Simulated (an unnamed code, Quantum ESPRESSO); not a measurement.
**TbMg (Pm-3m): faulty phonon inputs**

Wanted: the program's answer to mistakes in the inputs for TbMg (Pm-3m).

Main program and level: Quantum ESPRESSO 7.5; DFT PBEsol, scalar-relativistic, plane waves, PseudoDojo norm-conserving, 4f in core pseudopotentials.

**1. The structure**

It takes space group Pm-3m (No. 221, cubic). Conventional cell: a = 3.735 Å, b = 3.735 Å, c = 3.735 Å, α = 90.00°, β = 90.00°, γ = 90.00°. Tb has 8 Mg at 3.23 Å nearest. Nearest to Mg lie 8 Tb at 3.23 Å. Farther neighbours are not listed.

Coordinates:

```cif
data_structure
_symmetry_space_group_name_H-M 'P 1'
_symmetry_Int_Tables_number 1
_cell_length_a 3.7350
_cell_length_b 3.7350
_cell_length_c 3.7350
_cell_angle_alpha 90.000
_cell_angle_beta 90.000
_cell_angle_gamma 90.000
_cell_volume 52.10
loop_
_atom_site_label
_atom_site_type_symbol
_atom_site_fract_x
_atom_site_fract_y
_atom_site_fract_z
_atom_site_occupancy
Tb1 Tb 0.50000 0.50000 0.50000 1
Mg2 Mg 0.00000 0.00000 0.00000 1
```

**2. Ground state**

The response is built on this ground state, so it is converged far tighter than an energy would need. Occupations are smeared.

scf.in

```
&CONTROL
  calculation = 'scf'
  prefix      = 'x'
  outdir      = './tmp'
  pseudo_dir  = './pseudo'
  tprnfor     = .true.
  tstress     = .true.
/
&SYSTEM
  ibrav       = 0
  nat         = 2
  ntyp        = 2
  ecutwfc     = 76.0
  input_dft   = 'pbesol'
  occupations = 'smearing'
  smearing    = 'mv'
  degauss     = 0.02
/
&ELECTRONS
  conv_thr         = 1.0d-12
  mixing_beta      = 0.7
  electron_maxstep = 100
/
ATOMIC_SPECIES
 Tb    158.9254  Tb.upf
 Mg     24.3050  Mg.upf
CELL_PARAMETERS angstrom
     3.735012426    0.000000000    0.000000000
     0.000000000    3.735012426    0.000000000
     0.000000000    0.000000000    3.735012426
ATOMIC_POSITIONS crystal
 Tb     0.500000000   0.500000000   0.500000000
 Mg     0.000000000   0.000000000   0.000000000
K_POINTS automatic
 8 8 8 0 0 0
```

Started as:

```bash
OMP_NUM_THREADS=1 mpirun -n 4 pw.x -nk 4 -in scf.in > scf.out
```

Output:

```text
[banners, grids, parts of the stress and lines that vanish by symmetry left out]
Program PWSCF v.7.5
     IMPORTANT: XC functional enforced from input :
     Exchange-correlation= PBESOL
                           (   1   4  10   8   0   0   0)
[...]
kinetic-energy cutoff     =      76.0000  Ry
     charge density cutoff     =     304.0000  Ry
     scf convergence threshold =      1.0E-12
[...]
Exchange-correlation= PBESOL
                           (   1   4  10   8   0   0   0)
[...]
48 Sym. Ops., with inversion, found
[...]
number of k points=    35  Marzari-Vanderbilt smearing, width (Ry)=  0.0200
[...]
End of self-consistent calculation
[...]
the Fermi energy is     8.7097 ev
!    total energy              =    -203.72761195 Ry
[...]
convergence has been achieved in   9 iterations
[...]
atom    1 type  1   force =     0.00000000    0.00000000    0.00000000
     atom    2 type  2   force =     0.00000000    0.00000000    0.00000000
     Total force =     0.000000     Total SCF correction =     0.000000
[...]
total   stress  (Ry/bohr**3)                   (kbar)     P=       -1.58
[...]
XML data file, charge density, pseudopotentials, collected wavefunctions

   JOB DONE.
```

The job ended after 8 s (4 MPI ranks of Arm Neoverse V1, shared host).

Read from the output:

| Property | Result |
| --- | --- |
| volume per atom | 26.05 Å³ |
| pressure | -0.158 GPa |
| gap on the k-mesh | 0 eV |

The cell stands at -0.16 GPa, close enough for phonons.

**3. Zone-centre response**

At q = 0 one unit cell holds all displacements; symmetry groups them into irreducible representations that are solved one by one. With smeared occupations no response to a homogeneous field can be asked.

ph.in

```
phonons
&INPUTPH
  prefix       = 'x'
  outdir       = './tmp'
  fildyn       = 'g.dyn'
  tr2_ph       = 1.0d-18
  alpha_mix(1) = 0.4
  nmix_ph      = 8
/
0.000000000 0.000000000 0.000000000
```

Started as:

```bash
OMP_NUM_THREADS=1 mpirun -n 4 ph.x -nk 4 -in ph.in > ph.out
```

Output:

```text
[banners, grids, parts of the stress and lines that vanish by symmetry left out]
[banner, memory and clock lines left out]
Program PHONON v.7.5

     ./tmp/x.save/

     IMPORTANT: XC functional enforced from input :
     Exchange-correlation= PBESOL
                           (   1   4  10   8   0   0   0)
     Any further DFT definition will be discarded
     Please, verify this is what you really want

     G-vector sticks info

     Reading collected, re-writing distributed wavefunctions in ./tmp/

     Number and degeneracy of irreps per q-point
       N         xq(1)         xq(2)         xq(3)   N irreps
       1   0.000000000   0.000000000   0.000000000       2
        3   3

     Calculation of q =    0.0000000   0.0000000   0.0000000

     phonons

     bravais-lattice index     =            0
     lattice parameter (alat)  =       7.0582  a.u.
     unit-cell volume          =     351.6193 (a.u.)^3
     number of atoms/cell      =            2
     number of atomic types    =            2
     kinetic-energy cut-off    =      76.0000  Ry
     charge density cut-off    =     304.0000  Ry
     convergence threshold     =      1.0E-18
     beta                      =       0.4000
     number of iterations used =            8
     Exchange-correlation= PBESOL
                           (   1   4  10   8   0   0   0)

     celldm(1)=    7.05815  celldm(2)=    0.00000  celldm(3)=    0.00000
     celldm(4)=    0.00000  celldm(5)=    0.00000  celldm(6)=    0.00000

     crystal axes: (cart. coord. in units of alat)
               a(1) = (  1.0000  0.0000  0.0000 )
               a(2) = (  0.0000  1.0000  0.0000 )
               a(3) = (  0.0000  0.0000  1.0000 )

     reciprocal axes: (cart. coord. in units 2 pi/alat)
               b(1) = (  1.0000  0.0000  0.0000 )
               b(2) = (  0.0000  1.0000  0.0000 )
               b(3) = (  0.0000  0.0000  1.0000 )

     Atoms inside the unit cell:

     Cartesian axes

     site n.  atom      mass           positions (alat units)
        1  Tb    158.9254   tau(    1) = (    0.50000    0.50000    0.50000  )
        2  Mg     24.3050   tau(    2) = (    0.00000    0.00000    0.00000  )

     Computing dynamical matrix for
                    q = (   0.0000000   0.0000000   0.0000000 )

     49 Sym.Ops. (with q -> -q+G )

     G cutoff =  383.6151  (  31439 G-vectors)     FFT grid: ( 40, 40, 40)

     number of k points=    35  Marzari-Vanderbilt smearing, width (Ry)=  0.0200
                       cart. coord. in units 2pi/alat
        k(    1) = (   0.0000000   0.0000000   0.0000000), wk =   0.0039062
        k(    2) = (   0.0000000   0.0000000   0.1250000), wk =   0.0234375
        k(    3) = (   0.0000000   0.0000000   0.2500000), wk =   0.0234375
        [... further k-points left out ...]

     PseudoPot. # 1 for Tb read from file:
     ./pseudo/Tb.upf
     Pseudo is Norm-conserving + core correction, Zval = 11.0
     Using radial grid of 1792 points,  7 beta functions with:
                l(1) =   0
                l(2) =   0
                l(3) =   1
                l(4) =   1
                l(5) =   2
                l(6) =   2
                l(7) =   3

     PseudoPot. # 2 for Mg read from file:
     ./pseudo/Mg.upf
     Pseudo is Norm-conserving, Zval = 10.0
     Using radial grid of 1510 points,  4 beta functions with:
                l(1) =   0
                l(2) =   0
                l(3) =   1
                l(4) =   1

     Mode symmetry, O_h (m-3m)  point group:

     Atomic displacements:
     There are    2 irreducible representations

     Representation     1      3 modes -  To be done

     Representation     2      3 modes -  To be done

     Alpha used in Ewald sum =   2.8000

     Representation #   1 modes #   1   2   3

     Self-consistent Calculation
      thresh= 1.000E-02 alpha_mix =  0.400 |ddv_scf|^2 =  2.369E-06
      thresh= 1.539E-04 alpha_mix =  0.400 |ddv_scf|^2 =  2.405E-07
      thresh= 4.904E-05 alpha_mix =  0.400 |ddv_scf|^2 =  1.457E-08
      thresh= 1.207E-05 alpha_mix =  0.400 |ddv_scf|^2 =  4.047E-10
      thresh= 2.012E-06 alpha_mix =  0.400 |ddv_scf|^2 =  1.103E-11
      thresh= 3.321E-07 alpha_mix =  0.400 |ddv_scf|^2 =  1.029E-12
      thresh= 1.015E-07 alpha_mix =  0.400 |ddv_scf|^2 =  3.931E-15
      thresh= 6.270E-09 alpha_mix =  0.400 |ddv_scf|^2 =  1.832E-17
      thresh= 4.280E-10 alpha_mix =  0.400 |ddv_scf|^2 =  1.371E-18
      thresh= 1.171E-10 alpha_mix =  0.400 |ddv_scf|^2 =  4.756E-21

     End of self-consistent calculation

     Convergence has been achieved

     Representation #   2 modes #   4   5   6

     Self-consistent Calculation
      thresh= 1.000E-02 alpha_mix =  0.400 |ddv_scf|^2 =  8.486E-07
      thresh= 9.212E-05 alpha_mix =  0.400 |ddv_scf|^2 =  3.235E-08
      thresh= 1.799E-05 alpha_mix =  0.400 |ddv_scf|^2 =  1.478E-09
      thresh= 3.844E-06 alpha_mix =  0.400 |ddv_scf|^2 =  1.982E-11
      thresh= 4.452E-07 alpha_mix =  0.400 |ddv_scf|^2 =  6.040E-13
      thresh= 7.771E-08 alpha_mix =  0.400 |ddv_scf|^2 =  1.127E-13
      thresh= 3.356E-08 alpha_mix =  0.400 |ddv_scf|^2 =  1.562E-15
      thresh= 3.952E-09 alpha_mix =  0.400 |ddv_scf|^2 =  1.035E-17
      thresh= 3.217E-10 alpha_mix =  0.400 |ddv_scf|^2 =  2.497E-18
      thresh= 1.580E-10 alpha_mix =  0.400 |ddv_scf|^2 =  6.018E-21

     End of self-consistent calculation

     Convergence has been achieved

     Number of q in the star =    1
     List of q in the star:
          1   0.000000000   0.000000000   0.000000000

     Diagonalizing the dynamical matrix

     q = (    0.000000000   0.000000000   0.000000000 )

 **************************************************************************
     freq (    1) =       0.573297 [THz] =      19.123118 [cm-1]
     freq (    2) =       0.573297 [THz] =      19.123118 [cm-1]
     freq (    3) =       0.573297 [THz] =      19.123118 [cm-1]
     freq (    4) =       6.887804 [THz] =     229.752423 [cm-1]
     freq (    5) =       6.887804 [THz] =     229.752423 [cm-1]
     freq (    6) =       6.887804 [THz] =     229.752423 [cm-1]
 **************************************************************************

     Mode symmetry, O_h (m-3m)  point group:

     freq (   1-   3) =         19.1  [cm-1]   --> T_1u G_15  G_4- I
     freq (   4-   6) =        229.8  [cm-1]   --> T_1u G_15  G_4- I
```

Wall time 1.9 min (4 MPI ranks); 7.7 min of CPU time.

This step gave:

| Quantity | Value |
| --- | --- |
| largest acoustic frequency at the zone centre before the sum rule | 19.12 cm⁻¹ |
| highest optical zone-centre mode (no LO-TO term) | 229.8 cm⁻¹ |
| lowest optical zone-centre mode | 229.8 cm⁻¹ |

Optical modes; normalised displacements of the dynamical-matrix file. Modes at Γ, with each element's share of the kinetic energy:

| mode | frequency (cm⁻¹) | symmetry | Tb % | Mg % |
| --- | --- | --- | --- | --- |
| 1 | 229.8 | T1u | 12 | 88 |
| 2 | 229.8 | T1u | 12 | 88 |
| 3 | 229.8 | T1u | 12 | 88 |

Displacements in mode 3 (229.8 cm⁻¹), the largest set to 1:
```
Tb1  0.00 -0.03 -0.14
Mg2  0.00  0.24  1.00
```

The acoustic modes at Γ come out as far as 19.1 cm⁻¹ from zero, where they should vanish, a sizeable error of basis and grid or of the response kernel of this functional.

**4. Self-consistent run for the response: a cutoff far too low**

scf.in: that of step 2 with these lines changed.

```diff
@@ -12,3 +12,3 @@
   ntyp        = 2
-  ecutwfc     = 76.0
+  ecutwfc     = 10.0
   input_dft   = 'pbesol'
@@ -19,5 +19,5 @@
 &ELECTRONS
-  conv_thr         = 1.0d-12
+  conv_thr         = 1.0d-10
   mixing_beta      = 0.7
-  electron_maxstep = 100
+  electron_maxstep = 60
 /
```

Started as:

```bash
OMP_NUM_THREADS=1 mpirun -n 4 pw.x -nk 4 -in scf.in > scf.out
```

Output:

```text
[banners, grids, parts of the stress and lines that vanish by symmetry left out]
[banner, memory and clock lines left out]
Program PWSCF v.7.5

[...]
Exchange-correlation= PBESOL
                           (   1   4  10   8   0   0   0)
[...]
kinetic-energy cutoff     =      10.0000  Ry
     charge density cutoff     =      40.0000  Ry
     scf convergence threshold =      1.0E-10
[...]
Exchange-correlation= PBESOL
                           (   1   4  10   8   0   0   0)
[...]
48 Sym. Ops., with inversion, found
[...]
number of k points=    35  Marzari-Vanderbilt smearing, width (Ry)=  0.0200
[...]
End of self-consistent calculation
[...]
the Fermi energy is    10.8577 ev
!    total energy              =    -175.38220951 Ry
[...]
convergence has been achieved in   9 iterations
[...]
atom    1 type  1   force =     0.00000000    0.00000000    0.00000000
     atom    2 type  2   force =     0.00000000    0.00000000    0.00000000
     Total force =     0.000000     Total SCF correction =     0.000000
[...]
total   stress  (Ry/bohr**3)                   (kbar)     P=    -7508.20
[...]
XML data file, charge density, pseudopotentials, collected wavefunctions
```

Wall time 0.98 s (4 MPI ranks).

The run ended normally, but on settings that are not sound.

The fault: a cutoff far too low; the pressure is -750.8 GPa against -0.158 GPa in the sound run.

The basis can't describe the potentials; the cutoff belongs at or above the value recommended for the files.

(Part 1 of 2 ends here.)

[Host names and launcher messages were left out of these logs when they were recorded.]

[Logs are printed without paths, hosts, clocks, repeated set-up lines and the standing remarks that a program may print on its own settings, such as how far it seeks lower states.]

[Hosts, paths, dates, database ids (printed as entryN), source tags and the programs' standing remarks are cut or masked in the printed files.]
